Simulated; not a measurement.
# Band gap of AgBr (Bromargyrite) from density functionals to GW, part 2 of 2

Aim: the gap of AgBr (Bromargyrite) at several levels of theory on one structure, with the time that each takes.

Density functionals, hybrids and G0W0, plane waves, PAW. Known limits of the many-body steps: finite bands, screening cutoff and k mesh; no spin-orbit coupling in G0W0; d shells not analysed.

So far. Step 6 (PBE0 on the 4×4×4 mesh): Over mesh and listed points the gap is 2.711 eV, from k = (0.500, 0.500, 0.500) to k = Γ. The least direct gap found is 4.480 eV, at k = Γ. PBE0 against HSE06: 2.711 − 2.030 = +0.681 eV, with the same mesh, files and cutoff, and both edges at the same k points. Step 7 (DDH-PBE0 on the 4×4×4 mesh): Over mesh and listed points the gap is 2.000 eV, from k = (0.500, 0.500, 0.500) to k = Γ. The least direct gap found is 3.801 eV, at k = Γ.

In doubt: one-shot GW on d or f shells is unsure (steps 8, 9, 10), so the values of those runs are not to be relied on; masses and optical values from hybrid runs of this build are listed as unsure (steps 9, 10), which bears on the screening that GW takes from such a start.

## Step 8: G0W0@PBE, 4×4×4 mesh, 309 empty bands, screening to 200 eV, PAW set soft_1 files

G0W0 replaces the xc potential by a self-energy built once from the orbitals of the start. Levels are corrected in the window of bands that the input names, at points of the mesh.

This step: G0W0 on PBE, plane waves, PAW; PAW set soft_1.

Contents of input.yaml:

```yaml
crystal:
  lattice:
    - [0.0, 2.88725, 2.88725]
    - [2.88725, 0.0, 2.88725]
    - [2.88725, 2.88725, 0.0]
  atoms:
    - { symbol: Ag, position: [0.0, 0.0, 0.0] }
    - { symbol: Br, position: [0.5, 0.5, 0.5] }
kpoints:
  mp_grid: { grid: [4, 4, 4] }
hamiltonian:
  xc: pbe
  pseudopotentials: { kind: paw, paw: { folder: soft_1 } }
scf:
  occupations: { method: fixed }
gw:
  n_empty_bands: 309
  ecut_chi: 200.0
  qp_bands: [v2, c2]
  qp_kpoints: band_edges
  screening: { model: contour_deformation }
```

Launch:

```console
dft run input.yaml --threads 3 --pin off --max-ram 92160MiB --backend cuda --events-out ev --progress --plain --runs-dir out --devices 1 --max-vram 13GiB
```

Numbers of over 12 decimals in the logs are rounded to 6 here.

What it wrote:

```text
GPUs: using 1 of 1 available (devices: 1).
[...]
GPU FFT provider: cuFFT
GPU libraries: cuBLAS 13.8.2, cuFFT 12.4.0, cuSOLVER 12.3.4
Crystal: 2 atoms, lattice volume = 48.137 Å³
Basis set: ecut = 420 eV, 941 PW (Γ)
Bands: 17, of which v1, the nominal top of the filled ones, is band 13 counted from 1 (12 counted from 0)
Symmetry: 48 space group operations
[...]
k-points: 8 of 64
[...]
1    15     15.0484    -6.9107    -4.8249   -11.9056  0.7745    15.2191    15.2185  root
[...]
6    12      5.5549   -35.3165     5.6838   -28.5441  0.7196     4.4307     4.4664  root
     6    13      5.6457   -35.4782     5.7399   -28.7043  0.7116     4.5765     4.6117  root
     6    14      9.5228    -7.7801    -4.2904   -12.2809  0.7984     9.7337     9.7332  root
     6    15     14.9788    -8.6624    -3.9433   -12.7398  0.7936    15.1132    15.1129  root
[key lines of the parts left out:]
SCF converged after 8 iterations
Free energy (F): -10374.410102 eV
Fermi energy:    7.895365 eV
```

Elapsed: 9.2 s, on 1 × NVIDIA H100 80GB HBM3 (shared by 6 runs) with 3 threads of AMD EPYC 7R13 (Zen 3), shared host; peak memory 1.2 GiB; 13 s of CPU time.

Numbers from this step:

```yaml
bands_summed: 322
rpa_eps_infinity_on_this_mesh_eigenvalues: 6.659, 6.659, 6.659
plane_waves_in_the_screening_matrix: 331
g0w0_gap_over_the_corrected_points: 1.726 eV
k_of_the_valence_top: 0, 0, -0.5
k_of_the_conduction_bottom: 0, 0, 0
starting_gap_on_the_mesh: 0.6701 eV
z_at_the_valence_top: 0.7593
z_at_the_conduction_bottom: 0.8021
least_direct_g0w0_gap_over_the_corrected_points: 3.671 eV
```

Over 6 of 8 irreducible mesh points the G0W0 gap is 1.726 eV, from k = (0.000, 0.000, -0.500) to k = Γ. The PBE gap of this run on the mesh is 0.670 eV. The two states that bound the G0W0 gap lie that far apart at the start, so the correction of the gap is 1.726 − 0.670 = +1.056 eV.

## Step 9: G0W0@HSE06, 4×4×4 mesh, 143 empty bands, screening to 120 eV, PAW set soft_1 files

This step: G0W0 on HSE06, plane waves, PAW; PAW set soft_1.

Changes to input.yaml since step 8:

```diff
@@ -11,3 +11,3 @@
 hamiltonian:
-  xc: pbe
+  xc: hse06
   pseudopotentials: { kind: paw, paw: { folder: soft_1 } }
@@ -16,4 +16,4 @@
 gw:
-  n_empty_bands: 309
-  ecut_chi: 200.0
+  n_empty_bands: 143
+  ecut_chi: 120
   qp_bands: [v2, c2]
```

What it wrote:

```text
GPUs: using 1 of 1 available (devices: 1).
[...]
GPU FFT provider: cuFFT
GPU libraries: cuBLAS 13.8.2, cuFFT 12.4.0, cuSOLVER 12.3.4
Crystal: 2 atoms, lattice volume = 48.137 Å³
Basis set: ecut = 420 eV, 941 PW (Γ)
Bands: 17, of which v1, the nominal top of the filled ones, is band 13 counted from 1 (12 counted from 0)
Symmetry: 48 space group operations
[...]
k-points: 8 of 64
[...]
1    14     11.1927    -8.7153    -3.8786   -12.7667  0.8253    11.3657    11.3654  root
     1    15     15.5908    -6.6585    -4.3819   -11.1390  0.8043    15.6896    15.6894  root
[...]
6    12      4.2708   -19.0388     2.5637   -16.0406  0.7781     3.8332     3.8363  root
     6    13      4.2708   -19.0388     2.5637   -16.0406  0.7781     3.8332     3.8363  root
     6    14     10.0486    -7.4270    -4.0526   -11.6385  0.8303    10.2077    10.2075  root
     6    15     15.2611    -8.0507    -3.6784   -11.8967  0.8267    15.4291    15.4287  root
[key lines of the parts left out:]
Free energy (F): -10379.798099 eV
Fermi energy:    6.982273 eV
```

The job ended after 20 s (1 × NVIDIA H100 80GB HBM3 (shared by 6 runs) with 3 threads; peak memory 1.2 GiB; 24 s of CPU time).

Numbers from this step:

| Quantity | Value |
| --- | --- |
| bands summed | 156 |
| RPA ε∞ on this mesh (eigenvalues) | 4.637, 4.637, 4.637 |
| plane waves in the screening matrix | 137 |
| G0W0 gap over the corrected points | 2.370 eV |
| k of the valence top | 0, 0, -0.5 |
| k of the conduction bottom | 0, 0, 0 |
| starting gap on the mesh | 2.030 eV |
| Z at the valence top | 0.7982 |
| Z at the conduction bottom | 0.8336 |
| least direct G0W0 gap over the corrected points | 4.333 eV |

Over 6 of 8 irreducible mesh points the G0W0 gap is 2.370 eV, from k = (0.000, 0.000, -0.500) to k = Γ. The HSE06 gap of this run on the mesh is 2.030 eV. The two states that bound the G0W0 gap lie that far apart at the start, so the correction of the gap is 2.370 − 2.030 = +0.340 eV. G0W0@HSE06 against G0W0@PBE with 156 bands (a further run, in the table below): 2.370 − 1.661 = +0.709 eV, with the same mesh, files and cutoffs, and both edges at the same k points.

## Step 10: G0W0@PBE0, 4×4×4 mesh, 143 empty bands, screening to 120 eV, PAW set soft_1 files

This step: G0W0 on PBE0, plane waves, PAW; PAW set soft_1.

Changes to input.yaml since step 9:

```diff
@@ -11,3 +11,3 @@
 hamiltonian:
-  xc: hse06
+  xc: pbe0
   pseudopotentials: { kind: paw, paw: { folder: soft_1 } }
```

What it wrote:

```text
GPUs: using 1 of 1 available (devices: 1).
[...]
GPU FFT provider: cuFFT
GPU libraries: cuBLAS 13.8.2, cuFFT 12.4.0, cuSOLVER 12.3.4
Crystal: 2 atoms, lattice volume = 48.137 Å³
Basis set: ecut = 420 eV, 941 PW (Γ)
Bands: 17, of which v1, the nominal top of the filled ones, is band 13 counted from 1 (12 counted from 0)
Symmetry: 48 space group operations
[...]
k-points: 8 of 64
[...]
1    14     11.5260    -8.6853    -3.7836   -12.4033  0.8368    11.4604    11.4604  root
     1    15     15.9517    -6.6572    -4.2442   -10.7726  0.8202    15.8231    15.8228  root
[...]
6    12      3.8744   -19.0341     2.4170   -16.4279  0.7946     3.6848     3.6852  root
     6    13      3.8744   -19.0341     2.4170   -16.4279  0.7946     3.6848     3.6852  root
     6    14     10.3896    -7.4154    -3.9614   -11.2894  0.8411    10.3022    10.3022  root
     6    15     15.6076    -8.0427    -3.5663   -11.5364  0.8382    15.5350    15.5349  root
[key lines of the parts left out:]
Free energy (F): -10379.102360 eV
Fermi energy:    6.606473 eV
```

Run time: 26 s. Hardware: 1 × NVIDIA H100 80GB HBM3 (shared by 6 runs) with 3 threads; peak memory 1.1 GiB.

This step gave:

| Quantity | Value |
| --- | --- |
| bands summed | 156 |
| RPA ε∞ on this mesh (eigenvalues) | 4.266, 4.266, 4.266 |
| plane waves in the screening matrix | 137 |
| G0W0 gap over the corrected points | 2.588 eV |
| k of the valence top | 0, 0, -0.5 |
| k of the conduction bottom | 0, 0, 0 |
| starting gap on the mesh | 2.711 eV |
| Z at the valence top | 0.8106 |
| Z at the conduction bottom | 0.8442 |
| least direct G0W0 gap over the corrected points | 4.554 eV |

Over 6 of 8 irreducible mesh points the G0W0 gap is 2.588 eV, from k = (0.000, 0.000, -0.500) to k = Γ. The PBE0 gap of this run on the mesh is 2.711 eV. The two states that bound the G0W0 gap lie that far apart at the start, so the correction of the gap is 2.588 − 2.711 = −0.123 eV. G0W0@PBE0 against G0W0@HSE06 with 156 bands: 2.588 − 2.370 = +0.218 eV, with the same mesh, files and cutoffs, and both edges at the same k points.

## Step 11: All levels together

Each gap is the least one over the points named; times are wall times on shared hosts, not benchmarks. A G0W0 time includes the run's own self-consistent start. Runs with listed points see these and the mesh alone, so an edge that moves elsewhere is missed. Rows marked * are further runs, not shown as steps, whose inputs differ from the G0W0 step on the same start in the columns given; solver thresholds can differ too. Symmetry makes (0.500, 0.500, 0.500) and (0.000, 0.000, -0.500) one point.

```csv
level,mesh,"files, cutoff","bands summed, screening",points,gap (eV),valence top,conduction bottom,least direct gap (eV),time
LDA,8×8×8,"soft_1 PAW, 420 eV",-,mesh and listed points,0.382,"(0.500, 0.500, 0.500)",Γ,2.249,10 s
PBE,8×8×8,"soft_1 PAW, 420 eV",-,mesh and path,0.676,"(0.500, 0.500, 0.500)",Γ,2.546,7.8 s
PBE+SOC,8×8×8,"soft_1 PAW, 420 eV",-,mesh and listed points,0.591,"(0.500, 0.500, 0.500)",Γ,2.368,5.8 s
HSE06,4×4×4,"soft_1 PAW, 420 eV",-,mesh and listed points,2.030,"(0.500, 0.500, 0.500)",Γ,3.793,7.7 s
PBE0,4×4×4,"soft_1 PAW, 420 eV",-,mesh and listed points,2.711,"(0.500, 0.500, 0.500)",Γ,4.480,15 s
DDH-PBE0,4×4×4,"soft_1 PAW, 420 eV",-,mesh and listed points,2.000,"(0.500, 0.500, 0.500)",Γ,3.801,16 s
G0W0@PBE*,4×4×4,"soft_1 PAW, 420 eV","63, 60 eV",6 of 8 irreducible mesh points,1.544,"(0.000, 0.000, -0.500)",Γ,3.472,5.8 s
G0W0@PBE*,4×4×4,"soft_1 PAW, 420 eV","156, 120 eV",6 of 8 irreducible mesh points,1.661,"(0.000, 0.000, -0.500)",Γ,3.590,6.7 s
G0W0@PBE,4×4×4,"soft_1 PAW, 420 eV","322, 200 eV",6 of 8 irreducible mesh points,1.726,"(0.000, 0.000, -0.500)",Γ,3.671,9.2 s
G0W0@HSE06,4×4×4,"soft_1 PAW, 420 eV","156, 120 eV",6 of 8 irreducible mesh points,2.370,"(0.000, 0.000, -0.500)",Γ,4.333,20 s
G0W0@PBE0,4×4×4,"soft_1 PAW, 420 eV","156, 120 eV",6 of 8 irreducible mesh points,2.588,"(0.000, 0.000, -0.500)",Γ,4.554,26 s
```

## Step 12: What came out

```
LDA, over mesh and listed points                                 : 0.382 eV
PBE, over mesh and path                                          : 0.676 eV
PBE+SOC, over mesh and listed points                             : 0.591 eV
HSE06, over mesh and listed points                               : 2.030 eV
PBE0, over mesh and listed points                                : 2.711 eV
DDH-PBE0, over mesh and listed points                            : 2.000 eV
G0W0@PBE (322 bands, 4×4×4), over 6 of 8 irreducible mesh points : 1.726 eV
G0W0@HSE06, over 6 of 8 irreducible mesh points                  : 2.370 eV
G0W0@PBE0, over 6 of 8 irreducible mesh points                   : 2.588 eV
known limits                                                     : finite bands, screening cutoff and k mesh; no spin-orbit coupling in G0W0; d shells not analysed
```

In words: The rows run from 0.382 eV (LDA) to 2.711 eV (PBE0). They differ in mesh, bands and screening cutoff of G0W0 and the points over which the gap was sought as well as in level, so only pairs that share these are like for like. PBE against LDA: 0.676 − 0.382 = +0.294 eV, with the same mesh, files and cutoff, and both edges at the same k points. PBE+SOC against PBE: 0.591 − 0.676 = −0.085 eV, with the same mesh, set of files (read in its fully relativistic form for the spin-orbit run) and cutoff, and both edges at the same k points. The spin-orbit run sees mesh and listed points alone, so its gap is an upper bound: the coupling can move an edge off these points, and the change over the zone, its sign included where it is small, is not known. PBE0 against HSE06: 2.711 − 2.030 = +0.681 eV, with the same mesh, files and cutoff, and both edges at the same k points. DDH-PBE0 against PBE0: 2.000 − 2.711 = −0.711 eV, with the same mesh, files and cutoff, and both edges at the same k points. G0W0@HSE06 against G0W0@PBE with 156 bands: 2.370 − 1.661 = +0.709 eV, with the same mesh, files and cutoffs, and both edges at the same k points. G0W0@PBE0 against G0W0@HSE06 with 156 bands: 2.588 − 2.370 = +0.218 eV, with the same mesh, files and cutoffs, and both edges at the same k points. The dielectric-dependent hybrid took 0.165 of exact exchange, against 0.25 in PBE0. G0W0@PBE (322 bands, 4×4×4) moves the gap of its own start on the mesh by 1.726 − 0.670 = +1.056 eV, between the same two levels. Both edges that PBE shows over mesh and path lie at k points where levels were corrected. Levels at other points were not corrected, so a lower G0W0 gap elsewhere in the zone is not ruled out. G0W0@HSE06 moves the gap of its own start on the mesh by 2.370 − 2.030 = +0.340 eV, between the same two levels. Both edges that HSE06 shows over mesh and listed points lie at k points where levels were corrected. Levels at other points were not corrected, so a lower G0W0 gap elsewhere in the zone is not ruled out. G0W0@PBE0 moves the gap of its own start on the mesh by 2.588 − 2.711 = −0.123 eV, between the same two levels. Both edges that PBE0 shows over mesh and listed points lie at k points where levels were corrected. Levels at other points were not corrected, so a lower G0W0 gap elsewhere in the zone is not ruled out. What spin-orbit coupling does to the G0W0 levels was not computed, so no sum with the G0W0 gap is formed. For G0W0@PBE: from 63 bands and 60 eV to 322 bands and 200 eV the gap moves by 1.726 − 1.544 = +0.182 eV (rung by rung 1.544, 1.661, 1.726 eV); bands and screening cutoff rise together, so their parts are not told apart. A line in one over the bands through the two highest rungs gives 1.726 + (1.726 − 1.661) × 156 / (322 − 156) = 1.787 eV, and through the pair below 1.661 + (1.661 − 1.544) × 63 / (156 − 63) = 1.740 eV. The two differ by 0.047 eV, not under the 0.030 eV asked, so the law does not hold well over these rungs and the limit is not known. The other G0W0 rows are shown at one basis each (156 bands), so their distance from the limit is not known here. The G0W0 runs are scalar-relativistic. One-shot GW is known to converge slowly in bands for compounds with shallow d shells. The cell holds Ag; the filling of the d shell and its place against the gap were not analysed here. No pair of G0W0 runs that differ in the mesh alone is shown (4×4×4 is a supercell whose nearest images lie 16 Å apart), so the error from the mesh is not known here. G0W0@PBE runs of this series with other atomic data on the same mesh, not shown as steps, give 1.687 eV (hard PAW, 680 eV, 161 bands, screening to 120 eV; the table's row with the same empty bands and screening cutoff has 1.661 eV); where bands and cutoffs differ too, the part of the files is not isolated.

[Paths, hosts, dates, memory and timing lines, banners, echoed tables and standing remarks are left out of the program output.]

[Logs are printed without paths, hosts, clocks, repeated set-up lines and the standing remarks that a program may print on its own settings, such as how far it seeks lower states.]

[Runs of the session that timed out or met a known fault of the program may be left out.]

[Cells called generated may have been cut or substituted from an entry of the Crystallography Open Database or the Materials Project.]

[Hosts, paths, dates, database ids (printed as entryN), source tags and the programs' standing remarks are cut or masked in the printed files.]

[Where an RPA ε∞ is given, it is that of the G0W0 mesh and is not shown converged in it. Names of k-points follow the symmetry that the program found, which can be lower than the space group named. Band edges on a path are those of the sampled points; other points can move an edge, and change direct to indirect where valleys lie close.]

[Hybrid gaps are those of their k-mesh and are not shown converged in it.]
